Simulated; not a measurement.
**BP (F-43m) under biaxial strain in the (111) plane**

Wanted: the shifts of the zone-centre modes of BP (F-43m) with strain.

Calculated with an electronic-structure code; DFT LDA, scalar-relativistic, plane waves, PAW; PAW set soft_1.

## Step 1: Starting point

It takes space group F-43m (No. 216, cubic). Conventional cell: a = 4.538 Å, b = 4.538 Å, c = 4.538 Å, α = 90.00°, β = 90.00°, γ = 90.00°. B has 4 P at 1.97 Å nearest. P has 4 B at 1.97 Å nearest. Farther neighbours are not listed.

## Step 2: Bringing the structure to rest

The cell and atoms are relaxed, since residual forces and stress would shift the frequencies.

input.yaml reads:

```yaml
crystal:
  lattice:
    - [0.0, 2.269, 2.269]
    - [2.269, 0.0, 2.269]
    - [2.269, 2.269, 0.0]
  atoms:
    - { symbol: B, position: [0.0, 0.0, 0.0] }
    - { symbol: P, position: [0.75, 0.75, 0.75] }
kpoints:
  mp_grid: { grid: [10, 10, 10] }
hamiltonian:
  xc: lda
  pseudopotentials: { kind: paw, paw: { folder: soft_1 }, xc_functional: pbe }
scf:
  occupations: { method: gaussian, width: 0.02 }
output:
  forces: true
  stress: true
  eigenvalues: true
relax:
  adjacent_minimum: "off"
  f_tol: 0.005
  max_steps: 80
  cell: { stress_tol: 0.05 }
```

Command:

```sh
> dft run input.yaml --threads 4 --pin off --max-ram 10240MiB --backend cpu --events-out ev --progress --plain --runs-dir out
```

Numbers of over 12 decimals in the logs are rounded to 6 here.

What it wrote:

```text
Engine: dft, aarch64-unknown-linux-gnu
Pseudopotentials: kind: paw
Pseudopotential: B, paw, valence charge 3, recommended cutoff 420 eV (normal), soft_1/B.paw
Pseudopotential: P, paw, valence charge 5, recommended cutoff 420 eV (normal), soft_1/P.paw
Functional definition: SPW92
  exchange = slater_x
  correlation = pw_c
Crystal: 2 atoms, lattice volume = 23.363 Å³
Basis set: ecut = 420 eV, 459 PW (Γ)
Bands: 8, of which v1, the nominal top of the filled ones, is band 4 counted from 1 (3 counted from 0)
Symmetry: 24 space group operations
Space group: F-43m (ITA 216), of the structure as read, at distance tolerance 2.9e-5 Å
k-points: 47 of 1000 (time reversal used)
Non-local potential: B, projectors of the file, l = 0: 2, l = 1: 2, l = 2: 1
Non-local potential: P, projectors of the file, l = 0: 2, l = 1: 2, l = 2: 1
PAW form: soft (Blöchl's): semilocal exchange-correlation on the pseudo side does not see the compensation charge
PAW frozen core: B, regenerated for the run's functional, and the local potential with it (the file was generated under x = pbe(κ = 0.804, μ = 0.219515), c = pbe(β = 0.066725))
PAW frozen core: P, regenerated for the run's functional, and the local potential with it (the file was generated under x = pbe(κ = 0.804, μ = 0.219515), c = pbe(β = 0.066725))
PAW one-centre angular grid: B, 110 points (default); XC on 64 Gauss nodes
PAW one-centre angular grid: P, 110 points (default); XC on 64 Gauss nodes
Initial density: superposition of atomic densities (chi_scale 0.1, normalization cell, long waves kept (reshape's long-wave potential 0.00 eV rms))
Initial wavefunctions: pseudopotential atomic-orbital guess
Functional: x = slater, c = lda
SCF iter   1: F=—  HF=-877.401919 eV  |F-HF|=—  |Δ(HF+E_count)|=         —  Δρ=9.12e-2  dr2=2.19e0  ethr=3.10e-3  ⟨swp⟩=6.3  Hψ=3578  notcnv=0
preconditioner: auto → none  [insulator: Δε(μ)=1.983 eV  Ē_g=12.873 eV  σ=0.020 eV  W_gap=1.00  n_scr=0 (ndim 8)  ℏωp=21.7 eV  f_vac=0.000  D(μ)=0.00/eV (n_scr^D=0)  ε∞_Penn≈3.8]
SCF iter   2: F=—  HF=-876.680554 eV  |F-HF|=—  |Δ(HF+E_count)|=   7.21e-1  Δρ=2.93e-2  dr2=1.56e-1  ethr=3.10e-3  ⟨swp⟩=2.9  Hψ=1155  notcnv=0
SCF iter   3: F=—  HF=-876.630547 eV  |F-HF|=—  |Δ(HF+E_count)|=   5.00e-2  Δρ=1.12e-2  dr2=1.87e-2  ethr=1.95e-3  ⟨swp⟩=3.0  Hψ=752  notcnv=0
SCF iter   4: F=—  HF=-876.625106 eV  |F-HF|=—  |Δ(HF+E_count)|=   5.44e-3  Δρ=1.56e-3  dr2=2.72e-4  ethr=2.34e-4  ⟨swp⟩=3.0  Hψ=753  notcnv=0
SCF iter   5: F=—  HF=-876.625050 eV  |F-HF|=—  |Δ(HF+E_count)|=   5.59e-5  Δρ=6.20e-5  dr2=3.26e-7  ethr=3.40e-6  ⟨swp⟩=2.9  Hψ=608  notcnv=0
SCF iter   6: F=—  HF=-876.625050 eV  |F-HF|=—  |Δ(HF+E_count)|=   3.45e-7  Δρ=1.24e-5  dr2=1.66e-8  ethr=1.25e-9  ⟨swp⟩=7.0  Hψ=2233  notcnv=0
SCF iter   7: F=-876.625050 eV  HF=-876.625050 eV  |F-HF|=5.93e-11  |Δ(HF+E_count)|=   3.02e-9  Δρ=6.40e-7  dr2=1.02e-10  ethr=2.07e-10  ⟨swp⟩=2.2  Hψ=1242  notcnv=0
SCF 1 converged in 7 iterations: F = -876.625050 eV  dr2 = 1.02e-10
  greatest PAW one-centre occupation: 0.761 electrons in one spin orbital (limit 2), on the P atom at site 1 (counted from 0), in its partial waves of l = 0
relax step   1: F+E_penalty+E_count = -876.62505011 eV  Δ(F+E_penalty+E_count) = +0.000e0 eV  max|allowed force component| = 3.238e-16 eV/Å  Δτ_max = 0.0000 Å  P = -5.214 GPa  Ω = 23.363 Å³  (7 SCF iters, dr2 threshold 1.00e-7 eV, accepted)
Crystal: 2 atoms, lattice volume = 22.958 Å³
Initial density: handed on by an earlier stage of this run
Initial wavefunctions: those handed on with the density
iter 1 solved again at ethr=4.10e-5 eV; its pass at ethr=3.10e-3 eV (dr2=3.28e-3 eV) is discarded
SCF iter   1: F=—  HF=-876.636141 eV  |F-HF|=—  |Δ(HF+E_count)|=         —  Δρ=3.26e-3  dr2=3.27e-3  ethr=4.10e-5  ⟨swp⟩=2.0  Hψ=3748  notcnv=0
preconditioner: auto → none  [insulator: Δε(μ)=1.194 eV  Ē_g=12.836 eV  σ=0.020 eV  W_gap=1.00  n_scr=0 (ndim 8)  ℏωp=21.9 eV  f_vac=0.000  D(μ)=0.00/eV (n_scr^D=0)  ε∞_Penn≈3.9]
SCF iter   2: F=—  HF=-876.635013 eV  |F-HF|=—  |Δ(HF+E_count)|=   1.13e-3  Δρ=7.51e-4  dr2=1.54e-4  ethr=4.09e-5  ⟨swp⟩=3.1  Hψ=745  notcnv=0
SCF iter   3: F=—  HF=-876.634955 eV  |F-HF|=—  |Δ(HF+E_count)|=   5.73e-5  Δρ=2.35e-4  dr2=1.44e-5  ethr=1.93e-6  ⟨swp⟩=2.1  Hψ=567  notcnv=0
SCF iter   4: F=—  HF=-876.634950 eV  |F-HF|=—  |Δ(HF+E_count)|=   5.34e-6  Δρ=4.11e-5  dr2=2.07e-7  ethr=1.80e-7  ⟨swp⟩=2.0  Hψ=564  notcnv=0
SCF iter   5: F=-876.634950 eV  HF=-876.634950 eV  |F-HF|=1.84e-11  |Δ(HF+E_count)|=   4.06e-8  Δρ=1.41e-6  dr2=1.84e-10  ethr=2.50e-9  ⟨swp⟩=5.6  Hψ=1954  notcnv=0
SCF 2 converged in 5 iterations: F = -876.634950 eV  dr2 = 1.84e-10
  greatest PAW one-centre occupation: 0.762 electrons in one spin orbital (limit 2), on the P atom at site 1 (counted from 0), in its partial waves of l = 0
relax step   2: F+E_penalty+E_count = -876.63494984 eV  Δ(F+E_penalty+E_count) = -9.900e-3 eV  max|allowed force component| = 1.249e-16 eV/Å  Δτ_max = 0.0000 Å  P = -2.378 GPa  Ω = 22.958 Å³  energy of the carried Pulay correction = +2.401e-4 eV  (5 SCF iters, dr2 threshold 2.00e-7 eV, accepted)
Crystal: 2 atoms, lattice volume = 22.628 Å³
iter 1 solved again at ethr=2.84e-5 eV; its pass at ethr=3.10e-3 eV (dr2=2.27e-3 eV) is discarded
SCF iter   1: F=—  HF=-876.638341 eV  |F-HF|=—  |Δ(HF+E_count)|=         —  Δρ=2.75e-3  dr2=2.27e-3  ethr=2.84e-5  ⟨swp⟩=2.0  Hψ=3729  notcnv=0
preconditioner: auto → none  [insulator: Δε(μ)=1.173 eV  Ē_g=12.945 eV  σ=0.020 eV  W_gap=1.00  n_scr=0 (ndim 8)  ℏωp=22.1 eV  f_vac=0.000  D(μ)=0.00/eV (n_scr^D=0)  ε∞_Penn≈3.9]
SCF iter   2: F=—  HF=-876.637552 eV  |F-HF|=—  |Δ(HF+E_count)|=   7.90e-4  Δρ=6.22e-4  dr2=1.04e-4  ethr=2.84e-5  ⟨swp⟩=2.9  Hψ=734  notcnv=0
SCF iter   3: F=—  HF=-876.637514 eV  |F-HF|=—  |Δ(HF+E_count)|=   3.77e-5  Δρ=1.94e-4  dr2=9.56e-6  ethr=1.29e-6  ⟨swp⟩=2.0  Hψ=566  notcnv=0
SCF iter   4: F=-876.637510 eV  HF=-876.637510 eV  |F-HF|=3.47e-8  |Δ(HF+E_count)|=   3.54e-6  Δρ=3.44e-5  dr2=1.41e-7  ethr=2.50e-9  ⟨swp⟩=5.1  Hψ=2311  notcnv=0
SCF 3 converged in 4 iterations: F = -876.637510 eV  dr2 = 1.41e-7
  greatest PAW one-centre occupation: 0.763 electrons in one spin orbital (limit 2), on the P atom at site 1 (counted from 0), in its partial waves of l = 0
relax step   3: F+E_penalty+E_count = -876.63751043 eV  Δ(F+E_penalty+E_count) = -2.561e-3 eV  max|allowed force component| = 8.789e-17 eV/Å  Δτ_max = 0.0000 Å  P = +0.109 GPa  Ω = 22.628 Å³  energy of the carried Pulay correction = +4.381e-4 eV  (4 SCF iters, dr2 threshold 2.00e-7 eV, accepted)
[...]
relax step   4: F+E_penalty+E_count = -876.63750676 eV  Δ(F+E_penalty+E_count) = +3.673e-6 eV  max|allowed force component| = 6.939e-17 eV/Å  Δτ_max = 0.0000 Å  P = +0.001 GPa  Ω = 22.642 Å³  energy of the carried Pulay correction = +4.298e-4 eV  (3 SCF iters, dr2 threshold 2.95e-8 eV, accepted)
Initial wavefunctions: pseudopotential atomic-orbital guess (no wavefunctions were taken with the density)
iter 1 solved again at ethr=1.74e-6 eV; its pass at ethr=3.10e-3 eV (dr2=1.39e-4 eV) is discarded
SCF iter   1: F=—  HF=-876.637129 eV  |F-HF|=—  |Δ(HF+E_count)|=         —  Δρ=5.27e-5  dr2=8.27e-8  ethr=1.74e-6  ⟨swp⟩=2.4  Hψ=4622  notcnv=0
eigensolver tolerance schedule: the retry pair's looser diagonalisation over-reported the residual by 1684.27 of it (diagonalisation noise at 17.86 of the residual, at the tolerance the schedule requests for it); recorded, not acted on — ethr = c·dr2/N_el stays at c = 1.0e-1
preconditioner: auto → none  [insulator: Δε(μ)=1.150 eV  Ē_g=12.936 eV  σ=0.020 eV  W_gap=1.00  n_scr=0 (ndim 8)  ℏωp=22.1 eV  f_vac=0.000  D(μ)=0.00/eV (n_scr^D=0)  ε∞_Penn≈3.9]
SCF iter   2: F=—  HF=-876.637130 eV  |F-HF|=—  |Δ(HF+E_count)|=   7.90e-7  Δρ=2.62e-5  dr2=1.69e-8  ethr=1.03e-9  ⟨swp⟩=2.8  Hψ=621  notcnv=0
SCF iter   3: F=—  HF=-876.637130 eV  |F-HF|=—  |Δ(HF+E_count)|=   3.41e-8  Δρ=2.38e-6  dr2=2.66e-10  ethr=2.11e-10  ⟨swp⟩=1.9  Hψ=503  notcnv=0
SCF iter   4: F=—  HF=-876.637130 eV  |F-HF|=—  |Δ(HF+E_count)|=  2.61e-10  Δρ=4.61e-7  dr2=3.12e-11  ethr=1.00e-12  ⟨swp⟩=7.5  Hψ=2106  notcnv=0
SCF iter   5: F=-876.637130 eV  HF=-876.637130 eV  |F-HF|=2.27e-13  |Δ(HF+E_count)|=  5.57e-12  Δρ=1.06e-7  dr2=1.14e-12  ethr=1.00e-12  ⟨swp⟩=5.8  Hψ=1371  notcnv=0
SCF 5 converged in 5 iterations: F = -876.637130 eV  dr2 = 1.14e-12
relax step   5: F+E_penalty+E_count = -876.63713030 eV  Δ(F+E_penalty+E_count) = +3.765e-4 eV  max|allowed force component| = 9.714e-17 eV/Å  Δτ_max = 0.0000 Å  P = -0.026 GPa  Ω = 22.642 Å³  stress off target by 2.55e-2 GPa  SCF on the basis re-selected at this cell (its energy is not comparable with the rows above)  (5 SCF iters)
basis re-selected at this cell: Δ(F+E_penalty+E_count) = +3.765e-4 eV, ΔP = -0.027 GPa vs the last step (what re-selecting the basis moved, of the pressure what is left beyond the Pulay correction that the steps carried, after the strain that the cell walked since its last selection, with what the two solves' SCF thresholds leave and, on support functions, any second-order correction that the steps lacked; it is no m [...]
SCF converged after 5 iterations
Free energy (F): -876.637130 eV
Harris-Foulkes:  -876.637130 eV  (|F-HF|=2.27e-13)
Internal energy: -876.637130 eV  (E = F + TS)
E sigma→0 (E₀):  -876.637130 eV
Fermi energy:    10.038576 eV
--- Per-component energies (eV) ---
  E_band       = 23.045356
  E_kinetic    = 122.410788
  E_local      = -61.177035  (includes V_loc(G=0)·N_el)
  E_nonlocal   = 41.765026
  E_hartree    = 16.689529
  E_xc         = -106.570328
  E_vxc        = -102.018175  (∫ρ·V_xc dr)
  E_paw        = -601.427641  (= ΣΔE_a)
  E_vpaw       = -11.314315  (= ΣTr[D̂ρ^β])
  E_aug_tail   = 0.000009  (compensation charges beyond the density's cutoff)
  E_ewald      = -288.490665
  E_core_change = 0.163186  (= ΣΔE_core)
  E_smearing   = -0.000000  (= −TS)
  E_closure    = 0.000000  (closes the sum)
  Σ components = -876.637130   (vs F -876.637130, Δ=0.00e0)
--- Forces (eV/Å), atoms counted from 1 ---
  atom   1  B     -0.00000000    -0.00000000     0.00000000
  atom   2  P      0.00000000     0.00000000     0.00000000
  max |Σ_I F_I| component: 1.62e-16 eV/Å
--- Stress (GPa, compression-positive) ---
       -0.025509      -0.000000      -0.000000
       -0.000000      -0.025509       0.000000
       -0.000000       0.000000      -0.025509
  P = ⅓ Tr σ = -0.0255 GPa (-0.255 kbar)
--- Band table (eV; the first three rows and the last of 47) ---
  k-point 0: bands = ["-6.2095", "9.4637", "9.4637", "9.4637", "12.8891", "12.8891", "12.8891", "17.2871"]
  k-point 1: bands = ["-6.0250", "8.1507", "9.1628", "9.1628", "13.3048", "13.3048", "13.3419", "17.7647"]
  k-point 2: bands = ["-5.4780", "5.7737", "8.5939", "8.5939", "13.5914", "14.0282", "14.0282", "18.7873"]
  k-point 46: bands = ["-0.9458", "1.3224", "3.7537", "3.9121", "14.0019", "14.8545", "17.8330", "18.2268"]
--- Relaxed structure (4 steps of the walk, 4 accepted, 1 SCFs on fresh bases) ---
  F+E_penalty+E_count = -876.63713030 eV   max|allowed force component| = 9.714e-17 eV/Å   (the final SCF, on the basis selected at the relaxed cell)
  cell:  # Å, volume = 22.6422 Å³
    - [0, 2.245411, 2.245411]
    - [2.245411, 0, 2.245411]
    - [2.245411, 2.245411, 0]
  atoms:
    - { symbol: B, position: [0, 0, 0] }
    - { symbol: P, position: [0.75, 0.75, 0.75] }
```

Elapsed: 3.3 s, on 4 threads of Arm Neoverse N1, shared host; peak memory 0.28 GiB.

The steps of the relaxation:

```csv
step,energy less that of the first step (eV),largest force component (eV/Å),pressure (GPa),volume (Å³)
1,0.0000,0.0000,-5.21,23.36
2,-0.0099,0.0000,-2.38,22.96
3,-0.0125,0.0000,0.11,22.63
4,-0.0125,0.0000,0.00,22.64
5*,-0.0121,0.0000,-0.03,22.64
```

Relaxation steps marked * repeat the geometry before them on a plane-wave basis chosen anew for their cell, so energy and pressure can jump there.

The run keeps the 24 symmetry operations that it works with, so distortions that break them were not tested.

```csv
"conventional cell, symmetrised",before,after,change
a (Å),4.538,4.491,-1.0 %
b (Å),4.538,4.491,-1.0 %
c (Å),4.538,4.491,-1.0 %
volume (Å³/atom),11.68,11.32,-3.1 %
```

The relaxed structure:

```xyz
2
Lattice="0.0000 2.2454 2.2454 2.2454 0.0000 2.2454 2.2454 2.2454 0.0000" Properties=species:S:1:pos:R:3 pbc="T T T"
B     0.0000    0.0000    0.0000
P     3.3681    3.3681    3.3681
```

This step gave:

* pressure: -0.02551 GPa
* gap on the k-mesh: 1.150 eV
* volume per atom: 11.32 Å³

In this step the volume went from 11.68 to 11.32 Å³/atom.

## Step 3: Tight relaxation

Phonons need small forces and stress, so the relaxation is finished with tight tolerances on 12×12×12 k points.

input.yaml reads:

```yaml
crystal:
  lattice:
    - [0.0, 2.2454114928, 2.2454114928]
    - [2.2454114928, 0.0, 2.2454114928]
    - [2.2454114928, 2.2454114928, 0.0]
  atoms:
    - { symbol: B, position: [0.0, 0.0, 0.0] }
    - { symbol: P, position: [0.75, 0.75, 0.75] }
kpoints:
  mp_grid: { grid: [12, 12, 12] }
hamiltonian:
  xc: lda
  pseudopotentials: { kind: paw, paw: { folder: soft_1 }, xc_functional: pbe }
scf:
  occupations: { method: fixed }
output:
  forces: true
  stress: true
  eigenvalues: true
  write_density: true
  write_potential: true
  elf: true
  volumetric_format: npy
relax:
  adjacent_minimum: "off"
  f_tol: 0.001
  max_steps: 60
  cell: { stress_tol: 0.01 }
```

What it wrote:

```text
[...]
Crystal: 2 atoms, lattice volume = 22.642 Å³
Basis set: ecut = 420 eV, 459 PW (Γ)
Bands: 8, of which v1, the nominal top of the filled ones, is band 4 counted from 1 (3 counted from 0)
Symmetry: 24 space group operations
[...]
k-points: 72 of 1728 (time reversal used)
[...]
0.000000       0.000000       0.000064
  P = ⅓ Tr σ = 0.0001 GPa (0.001 kbar)
--- Band table (eV; the first three rows and the last of 72) ---
[...]
--- Relaxed structure (3 steps of the walk, 3 accepted, 1 SCFs on fresh bases) ---
[...]
cell:  # Å, volume = 22.6385 Å³
    - [0, 2.245291, 2.245291]
    - [2.245291, 0, 2.245291]
    - [2.245291, 2.245291, 0]
  atoms:
    - { symbol: B, position: [0, 0, 0] }
    - { symbol: P, position: [0.75, 0.75, 0.75] }
[key lines of the parts left out:]
SCF converged after 5 iterations
Free energy (F): -876.637424 eV
Fermi energy:    9.465796 eV
```

It took 3.5 s on 4 threads; peak memory 0.29 GiB; 12 s of CPU time.

Little changed from the start: no atom moved by 0.005 Å and no cell edge by 0.1 %.

This step gave:

```yaml
pressure: 6.44e-5 GPa
gap_on_the_k_mesh: 1.144 eV
```

Valence density in the ac plane of a cell with a along [110], b along [-110] and c along [001] of the cube at fractional y = 0.000, with atoms of B and P within 0.2 Å of it. It is the smooth field of the valence electrons, not physical close to the nuclei.

Ten even steps from '0' (0.05 e/Å³) to '9' (0.87 e/Å³), each cell a mean:
```
664211357664211357
642000135642000135
321000013321000013
110000001110000001
000000000000000000
000122100000122100
002465310002465310
014656521014656521
236513652236513652
569835985569835985
799978998799978998
587545687587545687
```
Columns run along a (6.4 Å), rows up along c (4.5 Å), edges of the conventional cell, whose origin can differ from the input's. Atoms in or near the plane, at fractional coordinates: B at (0.50, 0.00), B at (0.00, 0.00), P at (0.75, 0.25), P at (0.25, 0.25).

ELF in the ac plane of a cell with a along [110], b along [-110] and c along [001] of the cube at fractional y = 0.000, with atoms of B and P within 0.2 Å of it. It is the smooth field of the valence electrons, not physical close to the nuclei.

Values, 7 rows by 16 columns, each cell a mean:
```
0.29 0.41 0.41 0.25 0.21 0.35 0.44 0.33 0.29 0.41 0.41 0.25 0.21 0.35 0.44 0.33
0.48 0.34 0.14 0.04 0.03 0.08 0.25 0.44 0.48 0.34 0.14 0.04 0.03 0.08 0.25 0.44
0.11 0.08 0.07 0.09 0.10 0.07 0.07 0.10 0.11 0.08 0.07 0.09 0.10 0.07 0.07 0.10
0.04 0.12 0.33 0.52 0.56 0.42 0.19 0.06 0.04 0.12 0.33 0.52 0.56 0.42 0.19 0.06
0.22 0.43 0.52 0.30 0.26 0.44 0.52 0.29 0.22 0.43 0.52 0.30 0.26 0.44 0.52 0.29
0.60 0.83 0.83 0.33 0.16 0.67 0.87 0.70 0.60 0.83 0.83 0.33 0.16 0.67 0.87 0.70
0.20 0.65 0.86 0.73 0.66 0.83 0.80 0.36 0.20 0.65 0.86 0.73 0.66 0.83 0.80 0.36
```
Columns run along a (6.4 Å), rows up along c (4.5 Å), edges of the conventional cell, whose origin can differ from the input's. Atoms in or near the plane, at fractional coordinates: B at (0.50, 0.00), B at (0.00, 0.00), P at (0.75, 0.25), P at (0.25, 0.25).

Electrostatic potential energy in the ac plane of a cell with a along [110], b along [-110] and c along [001] of the cube at fractional y = 0.000, with atoms of B and P within 0.2 Å of it. With pseudopotentials it is smooth inside the atoms' cores, unlike the true potential.

Values in eV, 7 rows by 16 columns, each cell a mean:
```
-24  -8   8  11  11  10   1 -20 -24  -8   8  11  11  10   1 -20
  8  10  12  13  13  12  11   9   8  10  12  13  13  12  11   9
 11  12  12  12  12  12  12  12  11  12  12  12  12  12  12  12
 12  11   8   4   3   6  10  12  12  11   8   4   3   6  10  12
 11   7 -12 -34 -36 -24   1  10  11   7 -12 -34 -36 -24   1  10
  3   3 -17 -39 -40 -30  -2   4   3   3 -17 -39 -40 -30  -2   4
-30 -15   2  -4  -6   1  -4 -27 -30 -15   2  -4  -6   1  -4 -27
```
Columns run along a (6.4 Å; values clipped at the 3rd and 97th percentile), rows up along c (4.5 Å), edges of the conventional cell, whose origin can differ from the input's. Atoms in or near the plane, at fractional coordinates: B at (0.50, 0.00), B at (0.00, 0.00), P at (0.75, 0.25), P at (0.25, 0.25).

The forces vanish by symmetry and the pressure is 0.000 GPa, within the tolerances set. The cell now holds 11.32 Å³/atom.

(Continued in part 2 of 3.)

[Logs are printed without paths, hosts, clocks, repeated set-up lines and the standing remarks that a program may print on its own settings, such as how far it seeks lower states.]

[Hosts, paths, dates, database ids (printed as entryN), source tags and the programs' standing remarks are cut or masked in the printed files.]
